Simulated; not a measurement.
## The g tensor of FeHO2 (Lepidocrocite), calculated

Wanted: g, the zero-field splitting and the hyperfine couplings of FeHO2 (Lepidocrocite).

Method: DFT, PBE+U, plane-wave PAW, PAW set soft_2, collinear spin, scalar-relativistic.

## Step 1: Set-up

Symmetry: Cmc2_1, No. 36, orthorhombic system. The conventional cell has a = 3.070 Å, b = 12.530 Å, c = 3.876 Å, α = 90.00°, β = 90.00°, γ = 90.00°. Nearest to Fe lie 6 O at 1.81 to 2.13 Å. O has 2 H at 0.78 to 1.95 Å and 2 Fe at 2.09 Å nearest. Nearest to O lie 4 Fe at 1.81 to 2.13 Å. H has 1 O at 0.78 Å nearest. Farther neighbours and most contacts between anions are not listed.

The structure is an entry of the Crystallography Open Database.

The 2 Fe moments of the cell that is run start parallel. In a paramagnet exchange averages the ions' tensors into one line, which the cell's tensor stands for; it tells nothing where the spins pair up instead.

## Step 2: Parallel moments first

Parallel moments are the state that a strong field would give, and the simplest one in which the ions' g tensors add up.

File input.yaml:

```yaml
crystal:
  lattice:
    - [1.535, -6.265, 0.0]
    - [1.535, 6.265, 0.0]
    - [0.0, 0.0, 3.876]
  atoms:
    - { symbol: Fe, position: [0.686, 0.314, 0.75], spin: 5.0 }
    - { symbol: Fe, position: [0.314, 0.686, 0.25], spin: 5.0 }
    - { symbol: O, position: [0.0738, 0.9262, 0.7902] }
    - { symbol: O, position: [0.9262, 0.0738, 0.2902] }
    - { symbol: O, position: [0.2852, 0.7148, 0.7926] }
    - { symbol: O, position: [0.7148, 0.2852, 0.2926] }
    - { symbol: H, position: [0.0186, 0.9814, 0.885] }
    - { symbol: H, position: [0.9814, 0.0186, 0.385] }
magnetization:
  spin_polarized: true
kpoints:
  mp_grid: { grid: [6, 6, 5] }
scf:
  lower_state_search: "off"
  occupations: { method: fermi_dirac, width: 0.01 }
hamiltonian:
  xc: pbe
  hubbard: [{ species: Fe, l: d, u_eff: 4 }]
output:
  efg:
    contact_densities: true
    quadrupole_moments_barn: { O: -0.02558, H: 0.00285783 }
  forces: true
  eigenstates:
    nscf_kmesh: { grid: [6, 6, 5] }
    top_band: c35
    magnetocrystalline_anisotropy:
      directions:
# [... lines on directions and stored grids left out ...]
```

Run with:

```console
$ dft run input.yaml --threads 2 --pin off --max-ram 5120MiB --backend cpu --events-out ev --progress --plain --runs-dir out
```

Numbers of over 12 decimals in the logs are rounded to 6 here.

The program printed:

```text
basis.fft_grid_basis auto: the FFT boxes are laid along the combinations [[1, 1, 0], [0, 1, 0], [0, 0, 1]] of the cell's own vectors, 3.070, 6.450 and 3.876 Å long. The dense box has 24×45×27 points. Along the cell's own vectors, as sized, it would have 45×45×27, 1.88 times as many. Of the 4 symmetry operations that the crystal satisfies within crystal.symmetry.tolerance (time reversal apart; of a slab, those that ke [...]
[...]
Engine: dft, aarch64-unknown-linux-gnu
Pseudopotentials: kind: paw
Pseudopotential: Fe, paw, valence charge 16, recommended cutoff 420 eV (normal), Fe.paw
Pseudopotential: O, paw, valence charge 6, recommended cutoff 420 eV (normal), O.paw
Pseudopotential: H, paw, valence charge 1, recommended cutoff 420 eV (normal), H.paw
Functional definition: PBE
  parameter kappa = 0.804
  parameter beta = 0.066725
  exchange = pbe_x(kappa = kappa, mu = beta*pi^2/3)
[...]
atom   7  H      0.00000000    15.84729538     8.76120317
  atom   8  H      0.00000000   -15.84729538     8.76120317
  max |Σ_I F_I| component: 3.02e-7 eV/Å
--- PAW observables at the nuclei: V_zz in 10²¹ V/m², potentials from the cell's mean, atoms counted from 1 ---
  atom   1  Fe V_zz =    -4.235915   η = 0.8603   by run symmetry: allowed
            electrostatic potential = -3199.639761 V   contact ρ = 100571.473470 e/Å³   contact ρ_s (e/Å³): all electrons -3.164899, valence +7.196900
  atom   2  Fe V_zz =    -4.235915   η = 0.8603   by run symmetry: allowed
            electrostatic potential = -3199.639761 V   contact ρ = 100571.473470 e/Å³   contact ρ_s (e/Å³): all electrons -3.164899, valence +7.196900
[...]
--- Band table (eV; the first three rows and the last of 78) ---
[...]
Occupation matrices written to <dir>
Error: eigenstates: no magnetocrystalline anisotropy is made: a magnetisation across the run's, or on a Hubbard shell a current within its spins, of those that the spin–orbit coupling raises, lowers the energy: the state is no minimum against it. The table stands
[key lines of the parts left out:]
SCF converged after 15 iterations
Magnetization: 10.0000 μB (34.0000 up, 24.0000 down)
Free energy (F): -11254.344230 eV
Fermi energy:    7.869508 eV
```

Run time: 1.7 min. Hardware: 2 threads of Arm Neoverse V1, shared host; peak memory 0.64 GiB.

The cell carries 10.00 μB, but the spin-orbit pass declined: the parallel state is no minimum against a turn of the moments, as in an antiferromagnet. The run is repeated with a compensated pattern of the same cell; there g counts the ions' own orbital moments, each along its spin, and leaves out the ligands' share.

## Step 3: Spin density and spin-orbit coupling

One collinear run gives the spin density, also at the nuclei; a second pass then couples the two spin channels by spin-orbit coupling for several directions of the moment, which gives orbital moments and direction energies. U = 4 eV on Fe is meant to offset the tendency of semilocal functionals to spread the spin.

input.yaml, as its differences from that of step 2:

```diff
@@ -7,3 +7,3 @@
     - { symbol: Fe, position: [0.686, 0.314, 0.75], spin: 5.0 }
-    - { symbol: Fe, position: [0.314, 0.686, 0.25], spin: 5.0 }
+    - { symbol: Fe, position: [0.314, 0.686, 0.25], spin: -5.0 }
     - { symbol: O, position: [0.0738, 0.9262, 0.7902] }
```

The program printed:

```text
[...]
Crystal: 8 atoms, lattice volume = 74.549 Å³
Basis set: ecut = 420 eV, 1465 PW (Γ), FFT grids on a1+a2, a2, a3, exchange–correlation on 48×90×54 points (8 copies of the dense FFT grid, shifted against one another)
Bands: 42, of which v1, the nominal top of the filled ones, is band 29 counted from 1 (28 counted from 0)
Symmetry: 2 space group operations
[...]
k-points: 55 of 180 (time reversal used)
[...]
Starting moments: Σ|m| = 10 μB on 2 of 8 sites
Starting magnetic order: altermagnet, d-wave, planar spin-momentum locking; spin-degenerate planes through Γ normal to [0 0 1], [1 -1 0] of the run's lattice
[...]
SCF iter   1: F=—  HF=-11255.818747 eV  |F-HF|=—  |Δ(HF+E_count)|=         —  Δρ=7.79e-2 (↑7.79e-2 ↓7.79e-2)  dr2=1.21e1  dr2_m=1.26e0  M=0.000 μB ∫|m|=8.578 μB  β_m=0.30  ethr=3.10e-3  ⟨swp⟩=5.8  Hψ=18127  notcnv=0  defer=40
[...]
SCF iter  16: F=-11254.517258 eV  HF=-11254.517258 eV  |F-HF|=1.36e-9  |Δ(HF+E_count)|=   4.34e-8  Δρ=1.98e-6 (↑1.75e-6 ↓1.98e-6)  dr2=7.39e-9  dr2_m=5.82e-10  M=0.000 μB ∫|m|=9.053 μB  ethr=1.72e-10  ⟨swp⟩=5.1  Hψ=15801  notcnv=0
SCF 1 converged in 16 iterations: F = -11254.517258 eV  dr2 = 7.39e-9
[...]
NSCF: frozen V_eff on 55 k-points
Magnetocrystalline anisotropy: 0 of 55 k-points coupled
Magnetocrystalline anisotropy: 55 of 55 k-points coupled
SCF converged after 16 iterations
Magnetization: 0.0000 μB (29.0000 up, 29.0000 down)
Absolute magnetization: 9.0636 μB (∫|ρ↑−ρ↓|, with the PAW one-centre terms)
[...]
Per-site moments (μB) at R_I (Å): [(3.732307, 0.746310), (-3.732313, 0.746310), (0.043075, 0.323070), (-0.043074, 0.323070), (-0.00223337, 0.746310), (0.00223841, 0.746310), (0.00274101, 0.323070), (-0.00274097, 0.323070)]
Free energy (F): -11254.517258 eV
[...]
Internal energy: -11254.517258 eV  (E = F + TS)
E sigma→0 (E₀):  -11254.517258 eV
Fermi energy:    8.031753 eV
[...]
--- Forces (eV/Å), atoms counted from 1 ---
  atom   1  Fe     0.00000000     3.17927103     1.81458629
  atom   2  Fe     0.00000000    -3.17927532     1.81461204
  atom   3  O      0.00000000   -17.05123437    -9.05963190
  atom   4  O      0.00000000    17.05120757    -9.05961314
  atom   5  O      0.00000000    -0.43231916    -1.52417808
  atom   6  O      0.00000000     0.43232529    -1.52415852
  atom   7  H      0.00000000    15.84278367     8.76923263
  atom   8  H      0.00000000   -15.84275093     8.76921185
  max |Σ_I F_I| component: 6.12e-5 eV/Å
[...]
atom   1  Fe V_zz =    -4.389203   η = 0.9368   by run symmetry: allowed
[...]
atom   2  Fe V_zz =    -4.389168   η = 0.9368   by run symmetry: allowed
[...]
atom   3  O  V_zz =    +7.056957   η = 0.9393   by run symmetry: allowed   C_q = -4.3649 MHz
[...]
atom   4  O  V_zz =    +7.057017   η = 0.9393   by run symmetry: allowed   C_q = -4.3649 MHz
[...]
atom   5  O  V_zz =    -1.845404   η = 0.2288   by run symmetry: allowed   C_q = +1.1414 MHz
[...]
atom   6  O  V_zz =    -1.845417   η = 0.2288   by run symmetry: allowed   C_q = +1.1414 MHz
[...]
--- Band table (eV; the first three rows and the last of 110) ---
[...]
Occupation matrices written to <dir>
```

Wall time 2.1 min (2 threads); peak memory 0.65 GiB; 4.2 min of CPU time.

The moments cancel in the cell; S = 5/2 on each ion. Fe (atom 2) has 6 O at 1.81 to 2.13 Å round it and 3.73 μB in its sphere.

The spin-orbit pass by direction; the orbital moments are those of the ions, each taken along its own spin and added:

```tsv
direction	energy (meV)	orbital moment (μB)	on atom 2 (μB)
[1 0 0]	0.0000	0.0330	0.0165
[0 1 0]	-0.0373	0.0347	0.0173
[0 0 1]	-0.2889	0.0329	0.0165
[1 1 0]	-0.0140	0.0338	0.0169
[1 0 1]	-0.1519	0.0330	0.0165
[0 1 1]	-0.1700	0.0338	0.0175
[1 1 1]	-0.1130	0.0335	0.0172
```

With g(n) = 2.0023 + L(n)/S, L and S summed over the cell's ions (S = 5), fitted to a symmetric tensor and averaged over the point group, the principal values are:

```tsv
g	axis x	axis y	axis z
2.0089	1.00	0.00	0.00
2.0089	0.00	0.00	1.00
2.0093	0.00	1.00	0.00
```

The direction energies per ion, fitted to a tensor and divided by S(S − 1/2), give D = -0.218 cm⁻¹ (-6.54 GHz), E = -451 MHz.

Isotropic hyperfine couplings from the spin density at the nuclei:

```tsv
atom	nucleus	atoms with this value	A_iso (MHz)
1	⁵⁷Fe	2	-16.9
```

The ion's own value rests on core polarisation and comes out too small in this program at this level.

## Step 4: Levels and settings side by side

No level is known beforehand to be right for these quantities, so the functional, U, numerical settings and the datasets are varied. All functionals run on PAW datasets made for PBE. Also left out: PBE, antiparallel, where the gap closes (under 0.06 eV), so that a single-ion reading fails.

Times are on 2 threads of Arm Neoverse V1, shared host.

```tsv
run	mesh	time	moment (μB)	g₁	g₂	g₃	D (MHz)	A_iso ⁵⁷Fe (MHz)
PBE+U Fe 4 eV	6×6×5	1.7 min	5.00	-	-	-	-	-13.6
PBE+U Fe 4 eV, antiparallel	6×6×5	2.1 min	3.73 (sphere)	2.0089	2.0089	2.0093	-6536	-16.9
PBE+U Fe 2 eV, antiparallel	6×6×5	2.1 min	3.63 (sphere)	2.0095	2.0101	2.0101	15612	-16.6
PBE+U Fe 4 eV, cutoff 350 eV, antiparallel	6×6×5	1.9 min	3.73 (sphere)	2.0089	2.0089	2.0092	-6713	-16.9
PBEsol+U Fe 4 eV, antiparallel	6×6×5	2.3 min	3.72 (sphere)	2.0088	2.0089	2.0093	-5437	-17.7
PBE+U Fe 4 eV, JTH datasets, antiparallel	6×6×5	5 min	3.68 (sphere)	2.0085	2.0086	2.0089	-6505	-16.2
```

## Step 5: What goes wrong with a bad setting

One setting is now spoilt on purpose, to see whether the program objects and how far the results move.

input.yaml, as its differences from that of step 3:

```diff
@@ -17,3 +17,3 @@
 kpoints:
-  mp_grid: { grid: [6, 6, 5] }
+  mp_grid: { grid: [1, 1, 1] }
 scf:
@@ -30,3 +30,3 @@
   eigenstates:
-    nscf_kmesh: { grid: [6, 6, 5] }
+    nscf_kmesh: { grid: [1, 1, 1] }
     top_band: c35
```

The program printed:

```text
[...]
Crystal: 8 atoms, lattice volume = 74.549 Å³
Basis set: ecut = 420 eV, 1465 PW (Γ), FFT grids on a1+a2, a2, a3, exchange–correlation on 48×90×54 points (8 copies of the dense FFT grid, shifted against one another)
Bands: 42, of which v1, the nominal top of the filled ones, is band 29 counted from 1 (28 counted from 0)
[... 1 set-up line as in the run before ...]
[...]
k-points: 1
[...]
Starting moments: Σ|m| = 10 μB on 2 of 8 sites
[...]
SCF iter   1: F=—  HF=-11251.462961 eV  |F-HF|=—  |Δ(HF+E_count)|=         —  Δρ=9.63e-2 (↑9.63e-2 ↓9.63e-2)  dr2=1.75e1  dr2_m=2.46e0  M=0.000 μB ∫|m|=8.085 μB  β_m=0.30  ethr=3.10e-3  ⟨swp⟩=6.0  Hψ=340  notcnv=0
[...]
E sigma→0 (E₀):  -11249.464307 eV
Fermi energy:    8.253982 eV
[...]
--- Forces (eV/Å), atoms counted from 1 ---
  atom   1  Fe     0.00000000     2.67248173     0.25398662
  atom   2  Fe     0.00000000    -2.67247852     0.25398671
  atom   3  O      0.00000000   -16.51574422    -8.72189451
  atom   4  O      0.00000000    16.51574451    -8.72189219
  atom   5  O      0.00000000     0.38800702    -0.19202890
  atom   6  O      0.00000000    -0.38801239    -0.19202681
  atom   7  H      0.00000000    15.64620605     8.65994126
  atom   8  H      0.00000000   -15.64620048     8.65993866
  max |Σ_I F_I| component: 1.08e-5 eV/Å
[...]
atom   1  Fe V_zz =   -13.169782   η = 0.4576   by run symmetry: allowed
[...]
atom   2  Fe V_zz =   -13.169768   η = 0.4576   by run symmetry: allowed
[...]
atom   6  O  V_zz =    +6.008726   η = 0.1889   by run symmetry: allowed   C_q = -3.7165 MHz
[...]
--- Band table (eV) ---
[...]
Occupation matrices written to <dir>
[key lines of the parts left out:]
SCF converged after 21 iterations
Magnetization: 0.0000 μB (29.0000 up, 29.0000 down)
Free energy (F): -11249.464307 eV
```

Elapsed: 60 s, on 2 threads; peak memory 0.37 GiB; 1.9 min of CPU time.

The run ends without an error, and it is unsound (one k-point doesn't sample this cell): g averages 2.0118 against 2.0090 and A_iso on Fe (atom 2) is -14.7 MHz against -16.9. The fix: use a mesh as dense as in the main run.

## Step 6: Outcome

```json
{"spin": "S = 5/2 on Fe (as for Fe³⁺ high-spin d⁵), 6 O at 1.81 to 2.13 Å", "g": "⊥ 2.0089, ∥ 2.0093", "D": "-0.218 cm⁻¹ (-6.54 GHz)", "E": "-451 MHz", "A_iso on Fe, atom 1": "-16.9 MHz (⁵⁷Fe)"}
```

**Reading.** As a paramagnet of local spins, FeHO2 (Lepidocrocite) has S = 5/2 on each ion and g = ⊥ 2.0089, ∥ 2.0093, with D = -0.218 cm⁻¹ (-6.54 GHz) (PBE+U Fe 4 eV); the run puts the contact coupling on Fe at -17 MHz. The shift from the free-electron value is small, as for a half-filled shell without orbital momentum. The mean g shift is +0.008 at U = 2 eV and +0.007 at U = 4 eV. The run with cutoff 350 eV moves g by less than 0.0001. Over the levels the principal g values move by up to 0.0012. Other datasets (JTH, at their own cutoff of 1380 eV) move it by 0.0004. Over the levels whose D holds up it spans -0.218 cm⁻¹ (-6.54 GHz) to +0.521 cm⁻¹ (+15.6 GHz); its main axis isn't the same at all levels. The ion's coupling is -14 MHz with parallel and -17 MHz with antiparallel moments. The difference is the field sent by the neighbours, and the disordered paramagnet lies between. Forces of up to 19.3 eV/Å remain on the given positions, so the site's shape, and with it g and the couplings, may be off. Orbital moments are counted in the atomic spheres alone. The contact coupling of a d ion comes from core polarisation, which the runs underestimate, at times by more than half, by the functional and perhaps by the program's treatment of the core; the orbital part of the hyperfine coupling isn't included. In a concentrated magnet the direction energies also hold anisotropic exchange, and the dipolar anisotropy, which can be as large as this, is left out, so the crystal's easy axis can differ.

[Logs are printed without paths, hosts, clocks, repeated set-up lines and the standing remarks that a program may print on its own settings, such as how far it seeks lower states.]

[Hosts, paths, dates, database ids (printed as entryN), source tags and the programs' standing remarks are cut or masked in the printed files.]

[A later check with an all-electron program, on Mn²⁺ in one crystal, gave about the same coupling, so for Mn the shortfall against experiment is probably not the program's treatment of the core; other ions were not checked so.]
